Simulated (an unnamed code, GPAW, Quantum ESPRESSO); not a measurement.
# Bands by layer and vacuum level of monolayer GaS

How far below the vacuum do the levels of monolayer GaS lie, and where along the normal do they sit?

Method: DFT, LDA, plane-wave PAW, default files, scalar-relativistic, in the first sound run; inputs show where later runs differ, in the unnamed code, Quantum ESPRESSO 7.5 and GPAW 26.7.0.

## 1. Set-up

It takes space group R-3m (No. 166, trigonal). Conventional cell: a = 3.604 Å, b = 3.604 Å, c = 23.968 Å, α = 90.00°, β = 90.00°, γ = 120.00°. Ga has 3 S at 2.34 Å and 1 Ga at 2.44 Å nearest. Nearest to S lie 3 Ga at 2.34 Å. Farther neighbours and most contacts between anions are not listed.

## 2. The crystal that the slab is cut from

The crystal itself, as given and without relaxation, is the reference for what the surface changes.

Input file input.yaml:

```yaml
crystal:
  lattice:
    - [1.8018243468, 1.0402837716, 7.9893054913]
    - [-1.8018243468, 1.0402837716, 7.9893054913]
    - [0.0, -2.0805675433, 7.9893054913]
  atoms:
    - { symbol: Ga, position: [0.05082419, 0.05082419, 0.05082419] }
    - { symbol: Ga, position: [0.94917581, 0.94917581, 0.94917581] }
    - { symbol: S, position: [0.76194813, 0.76194813, 0.76194813] }
    - { symbol: S, position: [0.23805187, 0.23805187, 0.23805187] }
kpoints:
  mp_grid: { grid: [10, 10, 10] }
scf:
  occupations: { method: fermi_dirac, width: 0.02 }
  n_extra_bands: 12
hamiltonian:
  xc: lda
  pseudopotentials: { kind: paw }
output:
  forces: true
  stress: true
  efg: { contact_densities: true }
  dos:
    projected: true
    de: 0.05
    e_range: [-30, 12]
    nscf_kmesh: { grid: [12, 12, 12] }
```

Started as:

```sh
> dft run input.yaml --threads 4 --pin off --max-ram 12288MiB --backend cpu --events-out ev --progress --plain --runs-dir out
```

Numbers of over 12 decimals in the logs are rounded to 6 here.

The program printed:

```text
basis.fft_grid_basis auto: the FFT boxes are laid along the combinations [[1, 0, -1], [0, 1, -1], [0, 0, 1]] of the cell's own vectors, 3.604, 3.604 and 8.256 Å long. The dense box has 25×25×60 points. Along the cell's own vectors, as sized, it would have 60×60×60, 5.76 times as many. Of the 12 symmetry operations that the crystal satisfies within crystal.symmetry.tolerance (time reversal apart; of a slab, those that [...]
scf.n_extra_bands = 12 over 19 filled bands (N_el = 38.0): the run solves 31 bands
Engine: dft, aarch64-unknown-linux-gnu
Pseudopotentials: kind: paw
Pseudopotential: Ga, paw, valence charge 13, recommended cutoff 420 eV (normal), Ga.paw
Pseudopotential: S, paw, valence charge 6, recommended cutoff 420 eV (normal), S.paw
Functional definition: SPW92
  exchange = slater_x
  correlation = pw_c
Crystal: 4 atoms, lattice volume = 89.851 Å³
Basis set: ecut = 420 eV, 1713 PW (Γ), FFT grids on a1−a3, a2−a3, a3
Bands: 31, of which v1, the nominal top of the filled ones, is band 19 counted from 1 (18 counted from 0)
Symmetry: 12 space group operations
Space group: R-3m (ITA 166), of the structure as read, at distance tolerance 4.5e-5 Å
k-points: 116 of 1000
Non-local potential: Ga, projectors of the file, l = 0: 2, l = 1: 2, l = 2: 3, l = 3: 1
Non-local potential: S, projectors of the file, l = 0: 2, l = 1: 2, l = 2: 2
PAW form: soft (Blöchl's): semilocal exchange-correlation on the pseudo side does not see the compensation charge
PAW frozen core: Ga, regenerated for the run's functional, and the local potential with it (the file was generated under x = pbe(κ = 0.804, μ = 0.219515), c = pbe(β = 0.066725))
PAW frozen core: S, regenerated for the run's functional, and the local potential with it (the file was generated under x = pbe(κ = 0.804, μ = 0.219515), c = pbe(β = 0.066725))
PAW one-centre angular grid: Ga, 590 points (default); XC on 64 Gauss nodes
PAW one-centre angular grid: S, 110 points (default); XC on 64 Gauss nodes
Initial density: superposition of atomic densities (neutral atoms: chi_scale 0, normalization atom), corrected by the library's trained network
Initial wavefunctions: pseudopotential atomic-orbital guess
Functional: x = slater, c = lda
SCF iter   1: F=—  HF=-9155.573783 eV  |F-HF|=—  |Δ(HF+E_count)|=         —  Δρ=7.09e-3  dr2=6.37e-2  ethr=1.77e-3  ⟨swp⟩=6.0  Hψ=17007  notcnv=0  defer=34
preconditioner: auto → Resta (q_TF=auto, 2.364 Å⁻¹)  ε∞=2.9  [insulator: Δε(μ)=1.375 eV  Ē_g=17.327 eV  σ=0.020 eV  W_gap=1.00  n_scr=24 (ndim 8)  ℏωp=24.1 eV  f_vac=0.076  D(μ)=0.00/eV (n_scr^D=0)  ε∞_Penn≈2.9]
SCF iter   2: F=—  HF=-9155.559115 eV  |F-HF|=—  |Δ(HF+E_count)|=   1.47e-2  Δρ=2.84e-3  dr2=4.88e-3  ethr=1.68e-4  ⟨swp⟩=2.3  Hψ=5358  notcnv=0  defer=596
SCF iter   3: F=—  HF=-9155.557920 eV  |F-HF|=—  |Δ(HF+E_count)|=   1.19e-3  Δρ=1.27e-3  dr2=1.06e-3  ethr=1.29e-5  ⟨swp⟩=2.2  Hψ=3596  notcnv=0  defer=596
SCF iter   4: F=—  HF=-9155.557733 eV  |F-HF|=—  |Δ(HF+E_count)|=   1.87e-4  Δρ=2.56e-4  dr2=5.40e-5  ethr=2.79e-6  ⟨swp⟩=2.5  Hψ=5104  notcnv=0  defer=596
SCF iter   5: F=—  HF=-9155.557700 eV  |F-HF|=—  |Δ(HF+E_count)|=   3.32e-5  Δρ=9.57e-5  dr2=7.38e-6  ethr=1.42e-7  ⟨swp⟩=2.0  Hψ=5143  notcnv=0  defer=596
SCF iter   6: F=—  HF=-9155.557701 eV  |F-HF|=—  |Δ(HF+E_count)|=   8.88e-7  Δρ=1.99e-5  dr2=4.71e-7  ethr=1.94e-8  ⟨swp⟩=2.2  Hψ=4514  notcnv=0  defer=596
SCF iter   7: F=-9155.557701 eV  HF=-9155.557701 eV  |F-HF|=1.92e-8  |Δ(HF+E_count)|=   3.36e-7  Δρ=4.37e-6  dr2=2.47e-8  ethr=2.63e-10  ⟨swp⟩=9.0  Hψ=17429  notcnv=0
SCF 1 converged in 7 iterations: F = -9155.557701 eV  dr2 = 2.47e-8
  greatest PAW one-centre occupation: 0.995 electrons in one spin orbital (limit 2), on the Ga atom at site 1 (counted from 0), in its partial waves of l = 2
NSCF: frozen V_eff on 189 k-points
SCF converged after 7 iterations
Free energy (F): -9155.557701 eV
Harris-Foulkes:  -9155.557701 eV  (|F-HF|=1.92e-8)
Internal energy: -9155.557701 eV  (E = F + TS)
E sigma→0 (E₀):  -9155.557701 eV
Fermi energy:    6.233664 eV
--- Per-component energies (eV) ---
  E_band       = -188.806722
  E_kinetic    = 444.970937
  E_local      = -5300.415732  (includes V_loc(G=0)·N_el)
  E_nonlocal   = 913.212137
  E_hartree    = 2442.445150
  E_xc         = -329.190361
  E_vxc        = -291.458693  (∫ρ·V_xc dr)
  E_paw        = -4963.934337  (= ΣΔE_a)
  E_vpaw       = -840.008915  (= ΣTr[D̂ρ^β])
  E_aug_tail   = -0.000252  (compensation charges beyond the density's cutoff)
  E_ewald      = -2366.408598
  E_core_change = 3.763355  (= ΣΔE_core)
  E_smearing   = -0.000000  (= −TS)
  E_closure    = 0.000000  (closes the sum)
  Σ components = -9155.557701   (vs F -9155.557701, Δ=0.00e0)
--- Forces (eV/Å), atoms counted from 1 ---
  atom   1  Ga     0.00000000     0.00000000    -0.02406666
  atom   2  Ga    -0.00000000    -0.00000000     0.02406666
  atom   3  S     -0.00000000     0.00000000    -0.12529855
  atom   4  S      0.00000000    -0.00000000     0.12529855
  max |Σ_I F_I| component: 2.31e-18 eV/Å
--- Stress (GPa, compression-positive) ---
       -2.805624       0.000000       0.000000
        0.000000      -2.805624      -0.000000
        0.000000      -0.000000      -2.176431
  P = ⅓ Tr σ = -2.5959 GPa (-25.959 kbar)
--- PAW observables at the nuclei: V_zz in 10²¹ V/m², potentials from the cell's mean, atoms counted from 1 ---
  atom   1  Ga V_zz =    -7.709436   η = 0.0000   by run symmetry: allowed
            electrostatic potential = -4128.495059 V   contact ρ = 186469.736804 e/Å³
  atom   2  Ga V_zz =    -7.709436   η = 0.0000   by run symmetry: allowed
            electrostatic potential = -4128.495059 V   contact ρ = 186469.736804 e/Å³
  atom   3  S  V_zz =    -6.570300   η = 0.0000   by run symmetry: allowed
            electrostatic potential = -1632.056362 V   contact ρ = 19606.206263 e/Å³
  atom   4  S  V_zz =    -6.570300   η = 0.0000   by run symmetry: allowed
            electrostatic potential = -1632.056362 V   contact ρ = 19606.206263 e/Å³
--- Band table (eV; the first three rows and the last of 116) ---
  k-point 0: bands = [... 15 lower, 4.0303, 4.0492, 4.0492, 4.2999, 7.4964, 8.3892, 10.0638, 10.0638, ... 8 higher]
  k-point 1: bands = [... 15 lower, 3.4903, 3.8624, 3.9117, 4.5433, 7.9861, 8.9157, 9.5920, 10.2690, ... 8 higher]
  k-point 2: bands = [... 15 lower, 2.9398, 3.4867, 3.5751, 4.6888, 8.1621, 8.8907, 9.3652, 10.6628, ... 8 higher]
  k-point 115: bands = [... 15 lower, 3.9744, 4.1061, 4.1061, 5.5097, 6.9447, 8.2650, 10.1315, 10.1315, ... 8 higher]
```

Wall time 10 s (4 threads of Arm Neoverse V1, shared host); peak memory 0.56 GiB.

The column dr2 measures how far the density is from self-consistency, as an energy; F and HF (Harris–Foulkes) agree once it is small.

This step gave:

| Quantity | Value |
| --- | --- |
| free energy | -9155.5577 eV |
| Fermi energy | 6.234 eV |
| symmetry operations | 12 |
| pressure | -2.596 GPa |
| gap on the k-mesh | 1.435 eV |
| zero of energy | valence-band maximum |
| share of occupied states in no projected shell | 0.0033 of the occupied states in the window |

The DOS has structure finer than the step of the table below, so its rows give means over 1 eV, whole bins alone (the curve runs from -16.6 to 9.60 eV). Peaks (eV: height): total -15.1: 26.7, -14.8: 53.8; S 3p -6.5: 1.74, -4.0: 2.15, -2.6: 4.80, 3.0: 1.40; Ga 4p 2.6: 1.39, 4.9: 2.96, 6.5: 1.94, 7.5: 1.59; S 3s -15.1: 2.38, -12.2: 3.30, -6.5: 0.525; Ga 4s -7.3: 1.88, -6.5: 1.86, 3.0: 1.18.

DOS against E, zero at the valence-band maximum; means over each step; values in states/eV/cell:

| E (eV) | total | S 3p | Ga 4p | S 3s | Ga 4s | Ga 3d |
| --- | --- | --- | --- | --- | --- | --- |
| -16 | 0 | 0 | 0 | 0 | 0 | 0 |
| -15 | 19.2 | 0.0718 | 0.0894 | 0.358 | 0.0357 | 18.7 |
| -14 | 1.15 | 0.00721 | 0.0463 | 0.199 | 0.0840 | 0.814 |
| -13 | 1.71 | 0.0321 | 0.320 | 0.960 | 0.190 | 0.198 |
| -12 | 1.93 | 0.0160 | 0.339 | 1.27 | 0.0707 | 0.226 |
| -11 | 0 | 0 | 0 | 0 | 0 | 0 |
| -10 | 0 | 0 | 0 | 0 | 0 | 0 |
| -9 | 0 | 0 | 0 | 0 | 0 | 0 |
| -8 | 0.0114 | 0.00442 | 5.9e-4 | 2.4e-4 | 0.00598 | 6.6e-5 |
| -7 | 2.05 | 0.707 | 0.226 | 0.149 | 0.941 | 0.0104 |
| -6 | 1.20 | 0.519 | 0.194 | 0.0886 | 0.381 | 0.00497 |
| -5 | 0.472 | 0.254 | 0.0594 | 0.0454 | 0.105 | 0.00328 |
| -4 | 2.44 | 1.52 | 0.656 | 0.0789 | 0.153 | 0.0131 |
| -3 | 3.89 | 2.87 | 0.787 | 0.0810 | 0.0984 | 0.0242 |
| -2 | 2.29 | 1.76 | 0.413 | 0.0271 | 0.0532 | 0.0171 |
| -1 | 1.43 | 0.909 | 0.345 | 0.0133 | 0.127 | 0.00603 |
| 0 | 0.221 | 0.159 | 0.0390 | 0.00168 | 0.0163 | 0.00107 |
| 1 | 1.3e-4 | 2.2e-5 | 2.0e-5 | 3.6e-5 | 4.8e-5 | 0 |
| 2 | 1.10 | 0.308 | 0.372 | 0.0974 | 0.233 | 0.00306 |
| 3 | 3.46 | 1.01 | 1.10 | 0.165 | 0.844 | 0.00748 |
| 4 | 1.45 | 0.260 | 0.789 | 0.0963 | 0.115 | 0.00252 |
| 5 | 2.12 | 0.325 | 1.35 | 0.0804 | 0.0652 | 0.00250 |
| 6 | 2.56 | 0.297 | 1.04 | 0.0786 | 0.103 | 0.00166 |
| 7 | 3.19 | 0.325 | 1.32 | 0.0725 | 0.101 | 0.00199 |
| 8 | 2.33 | 0.155 | 0.603 | 0.0379 | 0.0453 | 9.8e-4 |
| 9 | 2.57 | 0.114 | 0.339 | 0.0160 | 0.0528 | 7.1e-4 |

Maxima picked by a test of local sharpness, so broad peaks and shoulders can be missing; peaks within 0.45 eV of a curve's cut are left out. Valence peaks, by row:

| photon energy (eV) | binding energy (eV) | height (% of the maximum within 13 eV) | main shell | its share (%) |
| --- | --- | --- | --- | --- |
| 21.2 | 6.523 | 27.98 | S 3p | 85.62 |
| 21.2 | 3.823 | 55.75 | S 3p | 87.55 |
| 21.2 | 2.623 | 100 | S 3p | 93.01 |
| 21.2 | 0.8732 | 29.13 | S 3p | 90.09 |
| 40.8 | 14.77 | 1105 | Ga 3d | 98.76 |
| 40.8 | 12.32 | 100 | S 3s | 58.78 |
| 40.8 | 6.523 | 44.47 | S 3p | 45.15 |
| 40.8 | 3.823 | 52.82 | S 3p | 77.43 |
| 40.8 | 2.623 | 90.12 | S 3p | 86.47 |
| 40.8 | 0.9232 | 27.18 | S 3p | 80.61 |
| 150 | 14.77 | 2000 | Ga 3d | 99.72 |
| 150 | 6.523 | 26.13 | S 3p | 52.04 |
| 150 | 3.823 | 34.52 | S 3p | 80.25 |
| 150 | 2.623 | 60.76 | S 3p | 86.88 |
| 1487 | 14.77 | 980.1 | Ga 3d | 98.57 |
| 1487 | 12.32 | 100 | S 3s | 60.88 |
| 1487 | 6.523 | 44.31 | Ga 4s | 47.25 |
| 1487 | 3.823 | 33.52 | S 3p | 53.68 |
| 1487 | 2.623 | 49.19 | S 3p | 69.7 |
| 1487 | 1.573 | 22.72 | S 3p | 60.24 |
| 8048 | 14.82 | 146.4 | Ga 3d | 85.63 |
| 8048 | 12.32 | 100 | S 3s | 85.02 |
| 8048 | 7.173 | 54.59 | Ga 4s | 85.47 |
| 8048 | 6.573 | 73.01 | Ga 4s | 75.31 |
| 8048 | 3.873 | 25.43 | Ga 4s | 38.55 |
| 8048 | 2.723 | 26.45 | S 3p | 36.5 |
| 8048 | 1.423 | 16.67 | Ga 4s | 51.12 |

Recipe: projected DOS times atomic cross section and asymmetry factor (unpolarised light, 60° from the beam), occupied states only, Fermi edge at 20 K, a Lorentzian width of 0.1 eV growing by 0.03 eV per eV of binding energy, and a resolution of 0.35 eV. Curves are cut 10 eV under the photon energy, above any shell that the free atom's threshold puts out of reach, or at the lower edge of the window: 11.2 eV at 21.2 eV, 16.6 eV at 40.8 eV, 16.6 eV at 150 eV, 16.6 eV at 1486.7 eV and 16.6 eV at 8047.8 eV. Matrix elements of the solid and inelastic losses aren't modelled, nor non-dipole terms, which matter above 3 keV.

Share of each shell in the spectrum's area (%), by photon energy:

| shell | 21.2 eV | 40.8 eV | 150 eV | 1486.7 eV | 8047.8 eV |
| --- | --- | --- | --- | --- | --- |
| Ga 4s | 0.2 | 1.7 | 0.4 | 3.7 | 26.8 |
| Ga 4p | 9.2 | 1.3 | 0.2 | 2.1 | 4.7 |
| Ga 3d | 0.0 | 77.4 | 92.2 | 79.0 | 28.4 |
| S 3s | 0.0 | 7.6 | 1.9 | 9.1 | 35.2 |
| S 3p | 90.6 | 12.0 | 5.3 | 6.1 | 4.9 |

Cross sections used, in Mb an electron:

```
shell  21.2 eV  40.8 eV  150 eV  1486.7 eV  8047.8 eV
Ga 4s   0.0091    0.067   0.022     5.8e-4     1.6e-5
Ga 4p     0.35    0.035  0.0076     2.1e-4     1.9e-6
Ga 3d        -     0.40    0.57     0.0015     2.2e-6
 S 3s        -     0.21   0.067     9.8e-4     1.5e-5
 S 3p      1.1     0.14   0.071     2.5e-4     8.4e-7
```

## 3. Relaxation

System of this step: GaS. The cell holds 4 atoms: 2 S and 2 Ga. Cell: a = 3.604 Å, b = 3.604 Å, c = 19.567 Å, α = 90.0°, β = 90.0°, γ = 120.0°. It derives from GaS. How the cell was made: sheets cut from a layered crystal; 1 sheet. Regions: L1, 1 atom (1 S); L2, 1 atom (1 Ga); L3, 1 atom (1 Ga); rest, 1 atom (1 S). Vacuum lies along c.

The cut or typed positions aren't at rest, and spectra shift with geometry, so the relaxation comes first. A dispersion term is on. Its parameters are those fitted for PBE, a rough choice beside LDA, which binds strongly by itself.

Input file input.yaml:

```yaml
crystal:
  lattice:
    - [3.603648694, 0.0, 0.0]
    - [-1.801824347, 3.120851315, 0.0]
    - [0.0, 0.0, 19.5673963094]
  atoms:
    - { symbol: S, position: [0.333333333, 0.666666667, 0.616709353] }
    - { symbol: Ga, position: [0.666666667, 0.333333333, 0.562254064] }
    - { symbol: Ga, position: [0.666666667, 0.333333333, 0.437745936] }
    - { symbol: S, position: [0.0, 0.0, 0.383290647] }
kpoints:
  mp_grid: { grid: [6, 6, 1] }
scf:
  occupations: { method: fermi_dirac, width: 0.02 }
  n_extra_bands: 8
hamiltonian:
  xc: lda
  pseudopotentials: { kind: paw }
  dispersion: d3bj
output:
  forces: true
  write_potential: true
  volumetric_format: []
relax:
  f_tol: 0.03
  max_steps: 45
```

The program printed:

```text
Warning: the engine holds no damping parameters fitted to this dispersion correction and functional, so the run takes those fitted to pbe (hamiltonian.dispersion, under Limitations)
[...]
Crystal: 4 atoms, lattice volume = 220.064 Å³
Basis set: ecut = 420 eV, 4229 PW (Γ)
Bands: 27, of which v1, the nominal top of the filled ones, is band 19 counted from 1 (18 counted from 0)
Symmetry: 12 space group operations
[...]
k-points: 7 of 36
[...]
SCF iter   1: F=—  HF=-9156.328481 eV  |F-HF|=—  |Δ(HF+E_count)|=         —  Δρ=4.65e-3  dr2=7.36e-2  ethr=1.77e-3  ⟨swp⟩=7.4  Hψ=983  notcnv=0  defer=1
[...]
SCF iter   6: F=-9156.309548 eV  HF=-9156.309549 eV  |F-HF|=4.64e-8  |Δ(HF+E_count)|=   2.81e-7  Δρ=1.57e-5  dr2=5.39e-7  ethr=2.51e-8  ⟨swp⟩=9.0  Hψ=1506  notcnv=0
SCF 1 converged in 6 iterations: F = -9156.309548 eV  dr2 = 5.39e-7
[...]
relax step   1: F+E_penalty+E_count = -9156.30954849 eV  Δ(F+E_penalty+E_count) = +0.000e0 eV  max|allowed force component| = 2.692e-1 eV/Å  Δτ_max = 0.0000 Å  (6 SCF iters, dr2 threshold 2.25e-5 eV, accepted)
[...]
iter 1 solved again at ethr=1.78e-5 eV; its pass at ethr=3.10e-3 eV (dr2=6.78e-3 eV) is discarded
[...]
SCF iter   5: F=-9156.327127 eV  HF=-9156.327128 eV  |F-HF|=5.94e-7  |Δ(HF+E_count)|=   3.55e-6  Δρ=3.02e-5  dr2=1.23e-6  ethr=1.19e-8  ⟨swp⟩=11.0  Hψ=1715  notcnv=0
SCF 2 converged in 5 iterations: F = -9156.327127 eV  dr2 = 1.23e-6
relax step   2: F+E_penalty+E_count = -9156.32712747 eV  Δ(F+E_penalty+E_count) = -1.758e-2 eV  max|allowed force component| = 3.138e-2 eV/Å  Δτ_max = 0.0499 Å  (5 SCF iters, dr2 threshold 4.53e-6 eV, accepted)
SCF iter   1: F=—  HF=-9156.327344 eV  |F-HF|=—  |Δ(HF+E_count)|=         —  Δρ=2.36e-4  dr2=1.32e-4  ethr=3.28e-6  ⟨swp⟩=5.0  Hψ=593  notcnv=0  defer=18
[...]
SCF iter   5: F=-9156.327344 eV  HF=-9156.327344 eV  |F-HF|=1.45e-8  |Δ(HF+E_count)|=   4.86e-8  Δρ=3.79e-6  dr2=2.21e-8  ethr=2.63e-10  ⟨swp⟩=9.4  Hψ=1295  notcnv=0
SCF 3 converged in 5 iterations: F = -9156.327344 eV  dr2 = 2.21e-8
relax step   3: F+E_penalty+E_count = -9156.32734393 eV  Δ(F+E_penalty+E_count) = -2.165e-4 eV  max|allowed force component| = 5.859e-4 eV/Å  Δτ_max = 0.0061 Å  (5 SCF iters, accepted)
NSCF: frozen V_eff on 7 k-points
the band table was solved once a step of the walk had ended and its energy, with any forces and stress, was formed, with the checks that follow a solve (1239 applications of the Hamiltonian). They found nothing against the state; the energy, forces and stress were not computed again (output.eigenvalues in the input reference)
WARN: The output density's exchange-correlation potential varies sharply where the density is thin. Do not read a vacuum level from v_tot or v_xc, or from such a field of the output density. On a cell that repeats whose density bears no net charge and no dipole along the vacuum's axis use v_es (v_loc + v_h of the components); under efield.dipole_correction with no amplitude use v_es + v_field, which holds any externa [...]
SCF converged after 5 iterations
Free energy (F): -9156.327344 eV
[...]
Internal energy: -9156.327344 eV  (E = F + TS)
E sigma→0 (E₀):  -9156.327344 eV
Fermi energy:    -0.561184 eV
[...]
--- Forces (eV/Å), atoms counted from 1 ---
  atom   1  S      0.00000000    -0.00000000    -0.00014449
  atom   2  Ga     0.00000000     0.00000000     0.00058585
  atom   3  Ga     0.00000000    -0.00000000    -0.00058585
  atom   4  S     -0.00000000     0.00000000     0.00014449
  max |Σ_I F_I| component: 9.25e-18 eV/Å
--- Band table (eV; the first three rows and the last of 7) ---
  k-point 0: bands = [... 15 lower, -2.7739, -2.6868, -2.6868, -1.7543, 0.4798, 1.6095, 3.3067, 3.3067, ... 4 higher]
  k-point 1: bands = [... 15 lower, -3.9834, -3.1967, -3.0330, -1.6381, 1.4245, 2.3067, 2.7397, 3.7873, ... 4 higher]
  k-point 2: bands = [... 15 lower, -4.0126, -3.8559, -3.6160, -2.1206, 0.8995, 1.5842, 2.1318, 4.1316, ... 4 higher]
  k-point 6: bands = [... 15 lower, -5.9514, -3.6666, -3.6666, -3.2005, 1.7916, 1.7916, 2.2950, 5.3768, ... 4 higher]
--- Relaxed structure (3 steps of the walk, 3 accepted, 0 SCFs on fresh bases) ---
  F+E_penalty+E_count = -9156.32734393 eV   max|allowed force component| = 5.859e-4 eV/Å
  atoms:
    - { symbol: S, position: [0.333333, 0.666667, 0.613844] }
    - { symbol: Ga, position: [0.666667, 0.333333, 0.560955] }
    - { symbol: Ga, position: [0.666667, 0.333333, 0.439045] }
    - { symbol: S, position: [4.6208197429431216e-18, 3.2381504880592167e-17, 0.386156] }
```

The job ended after 2.1 s (4 threads; peak memory 0.48 GiB).

The steps of the relaxation:

```csv
step,energy less that of the first step (eV),largest force component (eV/Å)
1,0.0000,0.2692
2,-0.0176,0.0314
3,-0.0178,0.0006
```

The run keeps the 12 symmetry operations that it works with, so distortions that break them were not tested.

The atoms that moved most (Å):

```csv
atom,dx,dy,dz,length
S1,0.000,0.000,-0.056,0.056
S4,0.000,0.000,0.056,0.056
Ga3,0.000,0.000,0.025,0.025
Ga2,0.000,0.000,-0.025,0.025
```

Final coordinates:

```xyz
4
Lattice="3.6036 0.0000 0.0000 -1.8018 3.1209 0.0000 0.0000 0.0000 19.5674" Properties=species:S:1:pos:R:3
S     0.0000    2.0806   12.0113
Ga    1.8018    1.0403   10.9764
Ga    1.8018    1.0403    8.5910
S     0.0000    0.0000    7.5561
```

A gap read on the k-mesh alone can miss the band edges.

Numbers from this step:

```
free energy                                                         : -9156.3273 eV
Fermi energy                                                        : -0.5612 eV
gap on the k-mesh                                                   : 2.118 eV
ionisation potential, upper face                                    : 6.268 eV
upper vacuum level less the lowest empty level (Kohn–Sham affinity) : 4.150 eV
ionisation potential, lower face                                    : 6.268 eV
```

The relaxation ends 4.4 meV an atom lower, with a largest force component of 5.9e-4 eV/Å.

(Part 1 of 9 ends here.)

[Logs are printed without paths, hosts, clocks, repeated set-up lines and the standing remarks that a program may print on its own settings, such as how far it seeks lower states.]

[Hosts, paths, dates, database ids (printed as entryN), source tags and the programs' standing remarks are cut or masked in the printed files.]

[Maps of the electrostatic potential energy from the unnamed code leave out the sawtooth potential of an applied field or a dipole correction, so their vacuum need not be flat; work functions include it.]
